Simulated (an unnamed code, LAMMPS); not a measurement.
**Liquid aqueous FeCl2 at 298 K (168 atoms): cost and accuracy of settings**

One fixed geometry of liquid aqueous FeCl2 at 298 K (168 atoms) is solved on a ladder of settings. A setting counts as converged where the r.m.s. difference of forces stays under 1 % of the r.m.s. force.

Method: Kohn-Sham DFT, PBE, PAW (set soft_2), plane waves, in the unnamed code.

**What experiment says.** In situ Fe K-edge EXAFS of FeCl2 aqueous solutions, fitted with a FEFF6 model of the first Fe coordination shell; the same distance was found at all concentrations (1–4 mol/L) and temperatures (25–80 °C) (“Structure and Population of Complex Ionic Species in FeCl2 Aqueous Solution by X-ray Absorption Spectroscopy”, 2022, PMC8839570): nearest Fe–O distance 2.095 Å at 298 K; nearest Fe–Cl distance 2.33 Å at 298 K; number of O about Fe 5 at 298 K; number of Cl about Fe 1 at 298 K.

## Step 1: The structure

The cell holds 168 atoms: 55 O, 110 H, 1 Fe and 2 Cl. Its edges and angles: a = 11.886 Å, b = 11.886 Å, c = 11.886 Å, α = 90.0°, β = 90.0°, γ = 90.0°. 55 H2O, 1 Fe2+, 2 Cl- placed at random, at 1.1 g/cm³; overlaps pushed apart, then 10 ps at 398 K with divalent ions of Li, Roberts, Chakravorty and Merz (J. Chem. Theory Comput. 9, 2733 (2013)); Joung-Cheatham ions (J. Phys. Chem. B 112, 9020 (2008)); SPC/E water (Berendsen, Grigera and Straatsma, J. Phys. Chem. 91, 6269 (1987)). Snapshot after 20 ps at 298 K and fixed volume.

Limits known from the start: The network of contacts between molecules at the start is that of the classical potential that made the cell, and needn't be the one that DFT or experiment would give. The functional has no dispersion term, which matters for the binding between molecules or layers. The density was typed from a rule of thumb and may lie off the real one at this temperature. Without a Hubbard term or exact exchange, open shells on Fe are likely too delocalised. Sampling is at Γ alone, for a cell whose shortest periodic width is 12 Å.

## Step 2: Making the structure

A classical potential makes the cell.

This step: classical MD, divalent ions of Li, Roberts, Chakravorty and Merz (J. Chem. Theory Comput. 9, 2733 (2013)); Joung-Cheatham ions (J. Phys. Chem. B 112, 9020 (2008)); SPC/E water (Berendsen, Grigera and Straatsma, J. Phys. Chem. 91, 6269 (1987)) (LAMMPS 22 Jul 2025 - Update 4).

Input file in.lmp:

```
# liquid aqueous FeCl2
units real
atom_style full
boundary p p p
bond_style harmonic
angle_style harmonic
dihedral_style opls
improper_style harmonic
special_bonds lj 0 0 0.5 coul 0 0 0.75
read_data data.lmp
neigh_modify delay 0 every 1 check yes one 4000
comm_modify cutoff 12.0
timestep 0.5
thermo_style custom step time temp pe press density
thermo_modify norm yes
# push overlapping molecules apart
pair_style soft 2.6
pair_coeff * * 0.0
variable a equal ramp(1,60)
fix ad all adapt 1 pair soft a * * v_a
velocity all create 398 151715 mom yes dist gaussian
fix lim all nve/limit 0.03
fix lan all langevin 398 398 50 151716 zero yes
thermo 1000
run 3000 post no
unfix ad
pair_style lj/cut/coul/long 9.0
pair_modify mix arithmetic tail yes
pair_coeff 1 1 0.1553 3.1660   # O
pair_coeff 2 2 0.0000 1.0000   # H
pair_coeff 3 3 0.0095 2.4126   # Fe
pair_coeff 4 4 0.0128 4.8305   # Cl
kspace_style pppm 1.0e-4
thermo 100
# [... 17 lines left out ...]
compute msd all msd com yes
thermo 5000
fix md all nvt temp 298 298 100
run 20000 post no
print "== T298: mean square displacement over the hold $(c_msd[4]:%.2f) A^2"
unfix md
uncompute msd
write_dump all custom T298.dump id type xs ys zs modify sort id
```

Launch:

```console
$ lmp -in in.lmp -log none -nocite
```

Numbers of over 12 decimals in the logs are rounded to 6 here.

The log of the run:

```text
LAMMPS (22 Jul 2025 - Update 4)
Reading data file ...
  orthogonal box = (0 0 0) to (11.8865 11.8865 11.8865)
  168 atoms
  orthogonal box = (0 0 0) to (11.8865 11.8865 11.8865)
  110 bonds
  55 angles
   Step          Time           Temp          PotEng         Press         Density
         0   0              398            0.18618955     8961.0905      1.1049988
      1000   500            349.18382      0.83222273     27596.369      1.1049988
      2000   1000           389.68643      0.85254016     42792.602      1.1049988
      3000   1500           354.89086      0.69590389     48073.639      1.1049988
PPPM initialization ...
  G vector (1/distance) = 0.30777292
  grid = 8 8 8
  estimated relative force accuracy = 5.3911169e-05
   Step          Time           Temp          PotEng         Press         Density
      3000   1500           354.89086      0.40868865     67034.624      1.1049988
[... 13 lines left out ...]
      2000   1000           347.00171     -6.8667927      2119.7221      1.1049988
   Step          Time           Temp          PotEng         Press         Density
      2000   1000           517.40434     -7.3325876      7005.6707      1.1049988
[... 5 lines left out ...]
   Step          Time           Temp          PotEng         Press         Density
[... 4 lines left out ...]
   Step          Time           Temp          PotEng         Press         Density
[... 2 lines left out ...]
     25000   24000          338.74675     -7.4872918     -1639.9046      1.1049988
     30000   29000          332.60948     -7.3768575     -1163.8893      1.1049988
     35000   34000          293.36991     -7.3666317     -38.382373      1.1049988
     37000   36000          291.47169     -7.4520619     -599.14066      1.1049988
== T298: mean square displacement over the hold 19.21 A^2
```

The input also reads data.lmp (atoms, bonds and types; not printed here).

## Step 3: Plane-wave single point

The first run fixes the reference, at a cutoff of 420 eV.

Input file input.yaml:

```yaml
crystal:
  lattice:
    - [11.8865, 0.0, 0.0]
    - [0.0, 11.8865, 0.0]
    - [0.0, 0.0, 11.8865]
  atoms:
    - { symbol: O, position: [0.60387, 0.77279, 0.32434] }
    - { symbol: H, position: [0.59765, 0.8345, 0.2675] }
    - { symbol: H, position: [0.68316, 0.76809, 0.35207] }
    - { symbol: O, position: [0.23079, 0.14563, 0.15462] }
    - { symbol: H, position: [0.26032, 0.2014, 0.09899] }
    - { symbol: H, position: [0.16754, 0.18016, 0.19805] }
    - { symbol: O, position: [0.92341, 0.53067, 0.90842] }
    - { symbol: H, position: [0.9137, 0.6136, 0.91876] }
    - { symbol: H, position: [0.85768, 0.49034, 0.94206] }
    - { symbol: O, position: [0.2986, 0.08768, 0.37089] }
    - { symbol: H, position: [0.25187, 0.12906, 0.4273] }
    - { symbol: H, position: [0.26756, 0.10072, 0.29379] }
    - { symbol: O, position: [0.98352, 0.41221, 0.40512] }
    - { symbol: H, position: [0.9339, 0.41354, 0.47304] }
    - { symbol: H, position: [0.95193, 0.4634, 0.3463] }
    - { symbol: O, position: [0.88344, 0.09471, 0.91985] }
    - { symbol: H, position: [0.85516, 0.04454, 0.98117] }
    - { symbol: H, position: [0.89409, 0.17254, 0.94996] }
    - { symbol: O, position: [0.52116, 0.64825, 0.98175] }
    - { symbol: H, position: [0.57946, 0.66, 0.92224] }
    - { symbol: H, position: [0.47686, 0.57889, 0.96428] }
    - { symbol: O, position: [0.53268, 0.19629, 0.32144] }
    - { symbol: H, position: [0.46727, 0.18838, 0.37375] }
    - { symbol: H, position: [0.59586, 0.23507, 0.36121] }
    - { symbol: O, position: [0.6933, 0.94371, 0.63261] }
    - { symbol: H, position: [0.62247, 0.96593, 0.59302] }
    - { symbol: H, position: [0.738, 0.89223, 0.58332] }
    - { symbol: O, position: [0.69942, 0.97667, 0.85278] }
    - { symbol: H, position: [0.68945, 0.95331, 0.77258] }
    - { symbol: H, position: [0.76299, 0.0315, 0.85831] }
    - { symbol: O, position: [0.09042, 0.06539, 0.77089] }
    - { symbol: H, position: [0.0287, 0.08778, 0.82348] }
    [... 130 atom lines left out ...]
    - { symbol: O, position: [0.09924, 0.69228, 0.81747] }
    - { symbol: H, position: [0.01588, 0.70357, 0.81811] }
    - { symbol: H, position: [0.12253, 0.65128, 0.88714] }
    - { symbol: Fe, position: [0.45036, 0.70693, 0.32357], spin: 4.0 }
    - { symbol: Cl, position: [0.85158, 0.75066, 0.46758] }
    - { symbol: Cl, position: [0.51231, 0.30949, 0.95655] }
magnetization:
  spin_polarized: true
kpoints:
  mp_grid: { grid: [1, 1, 1] }
hamiltonian:
  xc: pbe
scf:
  occupations: { method: gaussian, width: 0.05 }
  lower_state_search: "off"
output:
  forces: true
  stress: true
  populations: true
  dos:
    method: { smearing: { sigma: 0.1 } }
    de: 0.1
    projected: { site_lists: { Cl: [Cl], Fe: [Fe], H: [H], O: [O] } }
  eigenvalues: true
  write_density: true
  write_potential: true
  volumetric_format: npy
```

Launch:

```console
$ dft run input.yaml --threads 8 --pin off --max-ram 15872MiB --backend cpu --events-out ev --progress --plain --runs-dir out
```

The log of the run:

```text
Engine: dft, aarch64-unknown-linux-gnu
Pseudopotentials: kind: paw
Pseudopotential: O, paw, valence charge 6, recommended cutoff 420 eV (normal), O.paw
Pseudopotential: H, paw, valence charge 1, recommended cutoff 420 eV (normal), H.paw
Pseudopotential: Fe, paw, valence charge 16, recommended cutoff 420 eV (normal), Fe.paw
Pseudopotential: Cl, paw, valence charge 7, recommended cutoff 420 eV (normal), Cl.paw
[... 5 lines on functional and potentials left out ...]
Crystal: 168 atoms, lattice volume = 1679.430 Å³
Basis set: ecut = 420 eV, 32795 PW (Γ), exchange–correlation on 160×160×160 points (8 copies of the dense FFT grid, shifted against one another)
Bands: 405, of which v1, the nominal top of the filled ones, is band 235 counted from 1 (234 counted from 0)
Symmetry: 1 space group operations
Space group: P1 (ITA 1), of the structure as read, at distance tolerance 1.2e-4 Å
Magnetic group: BNS 1.1 (UNI 1), of the structure as read, at distance tolerance 1.2e-4 Å
k-points: 1
[... 9 lines on functional and potentials left out ...]
Starting moments: Σ|m| = 4 μB on 1 of 168 sites
Initial wavefunctions: pseudopotential atomic-orbital guess
Functional: x = pbe(κ = 0.804, μ = 0.219515), c = pbe(β = 0.066725)
SCF iter   1: F=—  HF=-39725.053758 eV  |F-HF|=—  |Δ(HF+E_count)|=         —  Δρ=1.11e-1 (↑6.09e-2 ↓1.11e-1)  dr2=5.96e2  dr2_m=1.99e1  M=0.000 μB ∫|m|=0.270 μB  β_m=0.30  ethr=3.10e-3  ⟨swp⟩=6.0  Hψ=3893  notcnv=0  defer=189
preconditioner: auto → Kerker (q_TF=auto, 2.207 Å⁻¹)  [metal: Δε(μ)=0.009 eV  Ē_g=18.813 eV  σ=0.050 eV  W_gap=0.10  n_scr=304 (ndim 8)  ℏωp=19.2 eV  f_vac=0.143  D(μ)=44.79/eV (n_scr^D=304)]
spin=Collinear: Kerker preconditioning applied to the charge; magnetization (m = ρ↑ − ρ↓) channel mixes plain (no charge-response kernel on spin).
SCF iter   2: F=—  HF=-39639.782876 eV  |F-HF|=—  |Δ(HF+E_count)|=    8.53e1  Δρ=3.36e-2 (↑3.36e-2 ↓3.33e-2)  dr2=7.14e1  dr2_m=2.03e-1  M=4.000 μB ∫|m|=4.031 μB  β_m=0.30  ethr=3.10e-3  ⟨swp⟩=4.5  Hψ=1918  notcnv=0  defer=322
SCF iter   3: F=—  HF=-39626.744962 eV  |F-HF|=—  |Δ(HF+E_count)|=    1.30e1  Δρ=2.75e-2 (↑2.02e-2 ↓2.75e-2)  dr2=5.43e1  dr2_m=1.38e0  M=2.999 μB ∫|m|=3.099 μB  β_m=0.30  ethr=3.10e-3  ⟨swp⟩=3.0  Hψ=1418  notcnv=0  defer=328
SCF iter   4: F=—  HF=-39620.919221 eV  |F-HF|=—  |Δ(HF+E_count)|=    5.83e0  Δρ=1.54e-2 (↑1.37e-2 ↓1.54e-2)  dr2=1.24e1  dr2_m=1.40e-1  M=4.000 μB ∫|m|=4.270 μB  β_m=0.30  ethr=3.10e-3  ⟨swp⟩=3.5  Hψ=1102  notcnv=0  defer=322
SCF iter   5: F=—  HF=-39619.390374 eV  |F-HF|=—  |Δ(HF+E_count)|=    1.53e0  Δρ=8.65e-3 (↑7.46e-3 ↓8.65e-3)  dr2=5.86e0  dr2_m=6.82e-2  M=4.000 μB ∫|m|=4.059 μB  β_m=0.30  ethr=2.65e-3  ⟨swp⟩=2.5  Hψ=1413  notcnv=0  defer=328
Mixer restart at iter 5: flushing history
spin-set hold released at iteration 5 (the charge has settled, or the pull on large starting moments outlasts its swing): the magnetisation degrees of freedom join the quasi-Newton model from the next iteration; the mixer history was flushed
SCF iter   6: F=—  HF=-39619.258716 eV  |F-HF|=—  |Δ(HF+E_count)|=   1.32e-1  Δρ=6.76e-3 (↑5.02e-3 ↓6.76e-3)  dr2=4.60e0  dr2_m=8.28e-2  M=4.000 μB ∫|m|=4.115 μB  β_m=0.65  ethr=1.25e-3  ⟨swp⟩=1.5  Hψ=714  notcnv=0  defer=328
SCF iter   7: F=—  HF=-39619.047591 eV  |F-HF|=—  |Δ(HF+E_count)|=   2.11e-1  Δρ=3.03e-3 (↑2.59e-3 ↓3.03e-3)  dr2=2.29e0  dr2_m=1.07e-2  M=4.000 μB ∫|m|=4.148 μB  β_m=0.67  ethr=9.79e-4  ⟨swp⟩=3.0  Hψ=736  notcnv=0  defer=328
SCF iter   8: F=—  HF=-39618.843756 eV  |F-HF|=—  |Δ(HF+E_count)|=   2.04e-1  Δρ=2.77e-3 (↑1.28e-3 ↓2.77e-3)  dr2=1.39e0  dr2_m=2.36e-2  M=4.000 μB ∫|m|=4.085 μB  β_m=0.84  ethr=4.88e-4  ⟨swp⟩=2.0  Hψ=960  notcnv=0  defer=328
SCF iter   9: F=—  HF=-39618.726317 eV  |F-HF|=—  |Δ(HF+E_count)|=   1.17e-1  Δρ=2.83e-3 (↑2.11e-3 ↓2.83e-3)  dr2=8.40e-1  dr2_m=1.97e-2  M=4.000 μB ∫|m|=4.082 μB  β_m=0.75  ethr=2.96e-4  ⟨swp⟩=3.0  Hψ=1440  notcnv=0  defer=329
preconditioner: auto → Resta (q_TF=auto, 2.207 Å⁻¹)  ε∞=2.5  [insulator: Δε(μ)=0.402 eV  Ē_g=13.977 eV  σ=0.050 eV  W_gap=1.00  n_scr=304 (ndim 8)  ℏωp=17.0 eV  f_vac=0.266  D(μ)=0.00/eV (n_scr^D=0)  ε∞_Penn≈2.5]
spin=Collinear: Resta preconditioning applied to the charge; magnetization (m = ρ↑ − ρ↓) channel mixes plain (no charge-response kernel on spin).
[...]
SCF iter  45: F=—  HF=-39618.360674 eV  |F-HF|=—  |Δ(HF+E_count)|=   2.20e-5  Δρ=3.39e-5 (↑1.68e-6 ↓3.39e-5)  dr2=4.75e-6  dr2_m=4.43e-6  M=4.014 μB ∫|m|=4.076 μB  β_m=0.34  ethr=3.29e-10  ⟨swp⟩=4.0  Hψ=1669  notcnv=0  defer=323
SCF iter  46: F=—  HF=-39618.360695 eV  |F-HF|=—  |Δ(HF+E_count)|=   2.09e-5  Δρ=3.16e-5 (↑1.21e-6 ↓3.16e-5)  dr2=4.08e-6  dr2_m=3.92e-6  M=4.014 μB ∫|m|=4.076 μB  β_m=0.45  ethr=3.29e-10  ⟨swp⟩=4.0  Hψ=1669  notcnv=0  defer=323
SCF iter  47: F=—  HF=-39618.360728 eV  |F-HF|=—  |Δ(HF+E_count)|=   3.36e-5  Δρ=3.83e-5 (↑1.39e-6 ↓3.83e-5)  dr2=6.02e-6  dr2_m=5.71e-6  M=4.014 μB ∫|m|=4.076 μB  ethr=3.29e-10  ⟨swp⟩=13.0  Hψ=6608  notcnv=0
Mixer restart at iter 47: flushing history
iteration 47: the SCF's residuals had fallen too slowly under its mixing. It goes on by minimising its free energy, and can end on another state than longer mixing would; under `scf.algorithm: density_mixing` no SCF does so, but by `scf.convergence.dm_fallback`
SCF iter  48: F=—  HF=-39618.360738 eV  |F-HF|=—  |Δ(HF+E_count)|=   9.81e-6  Δρ=6.65e-6 (↑6.65e-6 ↓2.98e-6)  dr2=4.16e-7  dr2_m=1.88e-7  M=4.014 μB ∫|m|=4.076 μB  ethr=3.29e-10  ⟨swp⟩=4.0  Hψ=4509  notcnv=0
SCF iter  49: F=—  HF=-39618.362130 eV  |F-HF|=—  |Δ(HF+E_count)|=   1.39e-3  Δρ=6.97e-5 (↑2.17e-5 ↓6.97e-5)  dr2=8.57e-5  dr2_m=1.82e-5  M=4.014 μB ∫|m|=4.075 μB  ethr=8.86e-11  ⟨swp⟩=7.0  Hψ=5488  notcnv=0
SCF iter  50: F=—  HF=-39618.362290 eV  |F-HF|=—  |Δ(HF+E_count)|=   1.60e-4  Δρ=1.31e-5 (↑6.61e-6 ↓1.31e-5)  dr2=2.80e-6  dr2_m=6.65e-7  M=4.012 μB ∫|m|=4.072 μB  ethr=8.86e-11  ⟨swp⟩=5.0  Hψ=4318  notcnv=0
SCF iter  51: F=—  HF=-39618.362298 eV  |F-HF|=—  |Δ(HF+E_count)|=   7.69e-6  Δρ=2.34e-6 (↑2.08e-6 ↓2.34e-6)  dr2=2.19e-7  dr2_m=8.36e-9  M=4.012 μB ∫|m|=4.072 μB  ethr=8.86e-11  ⟨swp⟩=3.5  Hψ=3690  notcnv=0
SCF iter  52: F=-39618.362298 eV  HF=-39618.362298 eV  |F-HF|=3.40e-9  |Δ(HF+E_count)|=   4.56e-8  Δρ=7.97e-7 (↑2.00e-7 ↓7.97e-7)  dr2=5.91e-9  dr2_m=2.45e-9  M=4.012 μB ∫|m|=4.072 μB  ethr=2.13e-11  ⟨swp⟩=7.0  Hψ=3972  notcnv=0
SCF iter  53: F=-39618.362298 eV  HF=-39618.362298 eV  |F-HF|=3.40e-9  |Δ(HF+E_count)|=  7.28e-12  Δρ=7.97e-7 (↑2.00e-7 ↓7.97e-7)  dr2=5.91e-9  dr2_m=2.45e-9  M=4.012 μB ∫|m|=4.072 μB  ethr=1.26e-12  ⟨swp⟩=5.5  Hψ=3988  notcnv=0
SCF 1 converged in 53 iterations: F = -39618.362298 eV  dr2 = 5.91e-9
  greatest PAW one-centre occupation: 1.005 electrons in one spin orbital (limit 2), on the Fe atom at site 165 (counted from 0), in its partial waves of l = 1
WARN: The input density's exchange-correlation potential varies sharply where the density is thin. Do not read a vacuum level from v_tot or v_xc, or from such a field of the output density. On a cell that repeats whose density bears no net charge and no dipole along the vacuum's axis use v_es (v_loc + v_h of the components); [...]
SCF converged after 53 iterations
Magnetization: 4.0120 μB (237.0060 up, 232.9940 down)
Absolute magnetization: 4.0722 μB (∫|ρ↑−ρ↓|, with the PAW one-centre terms)
Spin contamination: 0.0124 ħ² per cell (⟨S²⟩ above its minimum at these occupations)
Per-site moments (μB) at R_I (Å): [(0.017576, 0.412497), (0.00120988, 0.412497), (0.00519876, 0.412507), (3.628753610031246e-5, 0.412480), (3.395750925698852e-7, 0.412480), [...]
Free energy (F): -39618.362298 eV
Harris-Foulkes:  -39618.362298 eV  (|F-HF|=3.40e-9)
Internal energy: -39618.360240 eV  (E = F + TS)
E sigma→0 (E₀):  -39618.361269 eV
Entropy (-TS):   -0.002058 eV (-0.012 meV/atom)
Fermi energy:    2.073631 eV
--- Per-component energies (eV) ---
  E_band       = -4691.767353
  E_kinetic    = 11768.255009
  E_local      = -41483.930239  (includes V_loc(G=0)·N_el)
  E_nonlocal   = 3120.744676
  E_hartree    = 15521.811231
  E_xc         = -5318.797861
  E_vxc        = -6768.697503  (∫ρ·V_xc dr)
  E_paw        = -11473.436379  (= ΣΔE_a)
  E_vpaw       = -2371.767497  (= ΣTr[D̂ρ^β])
  E_aug_tail   = 0.011394  (compensation charges beyond the density's cutoff)
  E_ewald      = -11753.018072
  E_smearing   = -0.002058  (= −TS)
  E_closure    = 0.000000  (closes the sum)
  Σ components = -39618.362298   (vs F -39618.362298, Δ=0.00e0)
--- Forces (eV/Å), atoms counted from 1 ---
  atom   1  O      1.94907662     1.10989229    -0.75727101
  atom   2  H      0.28191621    -0.27060073     0.70765191
  atom   3  H     -0.89360865     0.08282190    -0.24661975
  atom   4  O     -0.02567249    -0.33926982     0.09245241
  atom   5  H     -0.92731831    -0.40811785     0.80215864
  atom   6  H      0.51740490     0.32797593    -0.77714765
  atom   7  O      0.03477703     0.35771804    -0.02439524
  atom   8  H     -0.31677057    -0.94770001     0.10873957
  atom   9  H      0.01812819     0.36609426     0.42818996
  atom  10  O     -0.65283830     0.38039613     0.38672520
  atom  11  H      0.53110370    -0.36658987    -0.92695272
  atom  12  H      0.51054208     0.26128797     0.84959638
  atom  13  O     -0.65816914     0.53310657     0.29578563
  atom  14  H      0.58069430    -0.04234255    -1.11436747
[...]
atom 167  Cl    -0.39660410     0.22117950     0.06151044
  atom 168  Cl    -0.24706250     0.15235729    -0.07494342
  max |Σ_I F_I| component: 1.55e-5 eV/Å
--- Stress (GPa, compression-positive) ---
       -1.951933       0.312561      -0.217781
        0.312565      -1.141819      -0.202835
       -0.217784      -0.202835      -1.335444
  P = ⅓ Tr σ = -1.4764 GPa (-14.764 kbar)
--- Band table (eV) ---
  k-point 0 ↑: bands = ["-87.6325", "-54.7473", "-53.1943", "-53.1488", [... 389 levels ...], "11.2566", "11.2706", "11.3307", "11.3783", "11.3841", "11.4266", "11.4405", "11.4876", "11.5144", "11.5536", "11.5568", "11.6251"]
  k-point 0 ↓: bands = ["-83.4133", "-49.9463", "-49.4210", "-49.3899", [... 389 levels ...], "11.2697", "11.3082", "11.3397", "11.3868", "11.4233", "11.4395", "11.4898", "11.5108", "11.5390", "11.5616", "11.5797", "11.6391"]
--- Löwdin populations: 168 sites ---
  site symbol       q [e]    m [muB]
     0      O      6.6827     0.0594
     1      H      0.5835     0.0026
     2      H      0.6123     0.0116
[...]
167     Cl      7.5294     0.0000
  spilling = 0.010400 (of n_electrons = 470.000000)
```

The job ended after 3.4 min (8 threads of Arm Neoverse V2, shared host; peak memory 4.3 GiB).

The column dr2 measures how far the density is from self-consistency, as an energy; F and HF (Harris–Foulkes) agree once it is small.

The program notes that the exchange-correlation potential is rough where the density is thin.

The run gave:

```yaml
free_energy: -39618.3623 eV
free_energy_per_atom: -235.8236 eV/atom
scf_cycles: 53
pressure: -1.476 GPa
r_m_s_force_component: 0.5309 eV/Å
longest_force: 2.367 eV/Å
fermi_energy: 2.074 eV
spacing_of_highest_filled_and_lowest_empty_level: 0.1704 eV
total_moment: 4.012 μB
absolute_moment: 4.072 μB
spilling_of_the_projection: 0.0104
```

The r.m.s. force component of 0.53 eV/Å and the pressure of -1.5 GPa set the scale for the differences below.

(Part 1 of 3 ends here.)

[Logs are printed without paths, hosts, clocks, repeated set-up lines and the standing remarks that a program may print on its own settings, such as how far it seeks lower states.]

[Hosts, paths, dates, database ids (printed as entryN), source tags and the programs' standing remarks are cut or masked in the printed files.]
